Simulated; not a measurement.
## Screening in CsPbCl3 (Pm-3m)

Wanted: ε∞ of CsPbCl3 (Pm-3m) from perturbation theory, a sum over states and the RPA step of G0W0, with cost.

Method: linear response on PBE, plane waves, PAW.

Report form: the programs' logs are mostly left out.

### 1. Set-up

It takes space group Pm-3m (No. 221, cubic). The conventional cell has a = 5.605 Å, b = 5.605 Å, c = 5.605 Å, α = 90.00°, β = 90.00°, γ = 90.00°. Nearest to Cs lie 12 Cl at 3.96 Å. Nearest to Pb lie 6 Cl at 2.80 Å. Cl has 2 Pb at 2.80 Å and 4 Cs at 3.96 Å nearest. Farther neighbours and most contacts between anions are not listed.

The cell and positions come from the Crystallography Open Database and are kept as given unless a step says otherwise. Spin-orbit coupling is left out unless a step names it. The default PAW set here is soft_2. Its files were made with PBE.

### 2. Response to a homogeneous field

The response to a uniform field gives ε∞, a yardstick for the screening that GW builds on its mesh.

This step: dielectric response by perturbation theory, PBE, plane waves, PAW.

input.yaml reads:

```yaml
crystal:
  lattice:
    - [5.605, 0.0, 0.0]
    - [0.0, 5.605, 0.0]
    - [0.0, 0.0, 5.605]
  atoms:
    - { symbol: Cs, position: [0.0, 0.0, 0.0] }
    - { symbol: Pb, position: [0.5, 0.5, 0.5] }
    - { symbol: Cl, position: [0.5, 0.5, 0.0] }
    - { symbol: Cl, position: [0.0, 0.5, 0.5] }
    - { symbol: Cl, position: [0.5, 0.0, 0.5] }
kpoints:
  mp_grid: { grid: [4, 4, 4] }
hamiltonian:
  xc: pbe
scf:
  occupations: { method: fixed }
dielectric: {}
```

Started as:

```sh
> dft run input.yaml --threads 3 --pin off --max-ram 64512MiB --backend cuda --events-out ev --progress --plain --runs-dir out --devices 1 --max-vram 24GiB  # rebuilt from the run's record
```

Run time: 17 s. Hardware: 1 × NVIDIA H100 80GB HBM3 (shared by 3 runs) with 3 threads of AMD EPYC 7R13 (Zen 3), shared host; peak memory 1.8 GiB.

This step gave:

| Item | Value |
| --- | --- |
| stated error of ε∞ | 0.034 |

One over ε∞ averages 0.25, near the quarter of exact exchange in PBE0.

High-frequency dielectric tensor:

```
3.94 0.00 0.00
0.00 3.94 0.00
0.00 0.00 3.94
```

Born effective charge (e), principal values of the symmetric part by kind of site:

```csv
atom,atoms with these values,low,middle,high,mean
Cs1,1,1.32,1.32,1.32,1.32
Pb2,1,3.92,3.92,3.92,3.92
Cl3,3,-3.79,-0.73,-0.73,-1.75
```

In full for Pb2:

```
3.92 0.00 0.00
0.00 3.92 0.00
0.00 0.00 3.92
```

### 3. Independent-particle spectrum

The independent-particle spectrum shows where the oscillator strength lies, before excitons and local fields.

This step: independent-particle optics on PBE, plane waves, PAW.

input.yaml, as its differences from that of step 2:

```diff
@@ -17,2 +17,4 @@
   occupations: { method: fixed }
-dielectric: {}
+  n_extra_bands: 120
+output:
+  optics: { e_range: [0, 25], de: 0.1, sigma: 0.2 }
```

It took 8.8 s on 1 × NVIDIA H100 80GB HBM3 (shared by 3 runs) with 3 threads; peak memory 1.5 GiB; 20 s of CPU time.

This step gave:

```yaml
eps_infinity_without_local_fields_xx_yy_zz: 4.300, 4.300, 4.300
electrons_in_the_f_sum_xx_yy_zz: 41.73, 41.73, 41.73
bands_in_the_explicit_sum_the_static_value_is_completed_to_all_bands: 142
```

The sum gives ε∞ = 4.30 without local fields.

The ε₂, xx=yy=zz has structure finer than the step of the table below, so its rows give means over 1 eV, whole bins alone (the curve runs from 0 to 25 eV). Peaks (eV: height): 4.6: 3.54, 8.0: 3.69, 10.9: 3.54, 14.4: 3.55.

Independent particles, no local fields, Gaussian width 0.2 eV. ε₂, xx=yy=zz against photon energy; means over each step:

```csv
photon energy (eV),"ε₂, xx=yy=zz"
1,1.7e-5
2,0.402
3,2.03
4,3.25
5,3.41
6,2.54
7,2.11
8,3.04
9,2.01
10,1.65
11,2.78
12,2.12
13,2.60
14,3.23
15,1.60
16,1.03
17,0.943
18,0.556
19,0.556
20,0.512
21,0.432
22,0.406
23,0.249
24,0.140
```

The loss function, xx=yy=zz has structure finer than the step of the table below, so its rows give means over 1 eV, whole bins alone (the curve runs from 0 to 25 eV). Peaks (eV: height): 9.2: 0.449, 18.2: 1.97, 20.0: 1.83, 23.0: 1.95.

Independent particles, no local fields, Gaussian width 0.2 eV. Loss function, xx=yy=zz against photon energy; means over each step:

```csv
photon energy (eV),"loss function, xx=yy=zz"
1,0
2,0.0133
3,0.0556
4,0.118
5,0.177
6,0.240
7,0.222
8,0.222
9,0.396
10,0.259
11,0.293
12,0.356
13,0.305
14,0.302
15,0.475
16,0.938
17,1.01
18,1.76
19,1.56
20,1.70
21,1.64
22,1.70
23,1.69
24,0.717
```

Independent particles, no local fields, Gaussian width 0.2 eV. ε₁, xx=yy=zz against photon energy:

```csv
photon energy (eV),"ε₁, xx=yy=zz"
0.0,4.29
0.5,4.32
1.0,4.45
1.5,4.72
2.0,5.37
2.5,5.53
3.0,5.78
3.5,4.89
4.0,4.09
4.5,3.57
5.0,2.86
5.5,1.91
6.0,2.13
6.5,1.87
7.0,2.56
7.5,2.52
8.0,2.11
8.5,0.919
9.0,0.897
9.5,1.43
10.0,1.82
10.5,2.57
11.0,1.05
11.5,0.964
12.0,1.34
12.5,1.34
13.0,1.32
13.5,0.834
14.0,0.0770
14.5,-1.17
15.0,-1.24
15.5,-0.432
16.0,-0.0858
16.5,-0.145
17.0,-0.298
17.5,-0.203
18.0,-0.0432
18.5,0.137
19.0,0.244
19.5,0.205
20.0,0.180
20.5,0.258
21.0,0.264
21.5,0.336
22.0,0.242
22.5,0.266
23.0,0.257
23.5,0.349
24.0,0.416
24.5,0.493
25.0,0.537
```

### 4. RPA screening from the G0W0 run

G0W0 replaces the xc potential by the self-energy, built once from these orbitals. Only a window of levels is corrected, while the sums run over the empty bands that the input names.

This step: G0W0 on PBE, plane waves, PAW.

input.yaml, as its differences from that of step 3:

```diff
@@ -17,4 +17,7 @@
   occupations: { method: fixed }
-  n_extra_bands: 120
-output:
-  optics: { e_range: [0, 25], de: 0.1, sigma: 0.2 }
+gw:
+  n_empty_bands: 1047
+  ecut_chi: 190.0
+  qp_bands: [v2, c2]
+  qp_kpoints: band_edges
+  screening: { model: contour_deformation }
```

It took 39 s on 1 × NVIDIA H100 80GB HBM3 (shared by 3 runs) with 3 threads; peak memory 3.8 GiB; 63 s of CPU time.

This step gave:

- bands summed: 1069
- RPA ε∞ on this mesh (eigenvalues): 4.345, 4.345, 4.345
- plane waves in the screening matrix: 1021
- G0W0 gap on the mesh: 3.276 eV
- k of the valence top: -0.5, -0.5, -0.5
- k of the conduction bottom: -0.5, -0.5, -0.5
- starting gap on the mesh: 1.926 eV
- least direct G0W0 gap on the computed points: 3.276 eV

The gap on the mesh goes from 1.93 eV to 3.28 eV, a correction of +1.35 eV. Between the two edge states, bare exchange in place of the xc potential would open the gap by 5.43 eV, and correlation takes back 4.08 eV.

Mean over the mesh in bins of 0.25 1/Å. Table of static inverse dielectric function, diagonal by length of q+G:

length of q+G (Å⁻¹), static inverse dielectric function, diagonal and a bar from the least value:
```
     0.28      0.339 
     0.46      0.371 #
     0.74      0.442 #####
     0.99      0.507 ########
     1.24      0.567 ##########
     1.50      0.625 #############
     1.75      0.677 ################
     2.00      0.729 ##################
     2.25      0.772 ####################
     2.50      0.808 ######################
     2.75      0.839 #######################
     3.00      0.862 ########################
     3.24      0.882 #########################
     3.50      0.900 ##########################
     3.75      0.915 ##########################
     4.00      0.928 ###########################
     4.25      0.939 ############################
     4.50      0.949 ############################
     4.76      0.957 ############################
     5.01      0.964 #############################
     5.25      0.969 #############################
     5.50      0.974 #############################
     5.75      0.979 #############################
     6.00      0.982 ##############################
     6.25      0.986 ##############################
     6.50      0.988 ##############################
     6.75      0.990 ##############################
     6.97      0.992 ##############################
```

### 5. The values together

Times are wall times on 1 × NVIDIA H100 80GB HBM3 (shared by 3 runs) with 3 threads of AMD EPYC 7R13 (Zen 3), shared host, good to a factor of about two.

```csv
method,mesh,"ε∞, low",middle,high,mean,time
perturbation theory (local fields and xc kernel),4×4×4 (response on 1000 points),3.94,3.94,3.94,3.94,17 s
sum over states (no local fields),4×4×4,4.30,4.30,4.30,4.30,8.8 s
"RPA with local fields, on the GW mesh",4×4×4,4.35,4.35,4.35,4.35,39 s
```

### 6. Results

```json
{"perturbation theory (local fields and xc kernel)": "3.94, 3.94, 3.94", "sum over states (no local fields)": "4.30, 4.30, 4.30", "RPA with local fields, on the GW mesh": "4.35, 4.35, 4.35"}
```

**Reading.** Mean Born effective charge: Cs1 1.32, Pb2 3.92, Cl3 -1.75 e. The most distinct maxima of the ε₂, xx=yy=zz lie at 4.6, 8.0, 10.9 and 14.4 eV, the highest at 8 eV. The most distinct maxima of the loss function, xx=yy=zz lie at 9.2, 18.2, 20.0 and 23.0 eV, the highest at 18.2 eV. The sum without local fields gives 4.30 in the mean against 3.94 by perturbation theory; local fields lower ε∞ and the xc kernel gives part of it back, though the sum also carries the error of its own mesh. The RPA values on the 4×4×4 mesh average 1.10 times those of perturbation theory (means 4.35 and 3.94). Without the xc kernel RPA should lie a little lower; it lies higher here. Perturbation theory sums its response on a denser mesh of its own, so the coarser sum of the GW run is the likely cause. Ions are clamped, so the lattice part of the static constant is not in these numbers.

[Paths, hosts, dates, memory and timing lines, banners, echoed tables and standing remarks are left out of the program output.]

[Logs are printed without paths, hosts, clocks, repeated set-up lines and the standing remarks that a program may print on its own settings, such as how far it seeks lower states.]

[Runs of the session that timed out or met a known fault of the program may be left out.]

[Cells called generated may have been cut or substituted from an entry of the Crystallography Open Database or the Materials Project.]

[Hosts, paths, dates, database ids (printed as entryN), source tags and the programs' standing remarks are cut or masked in the printed files.]
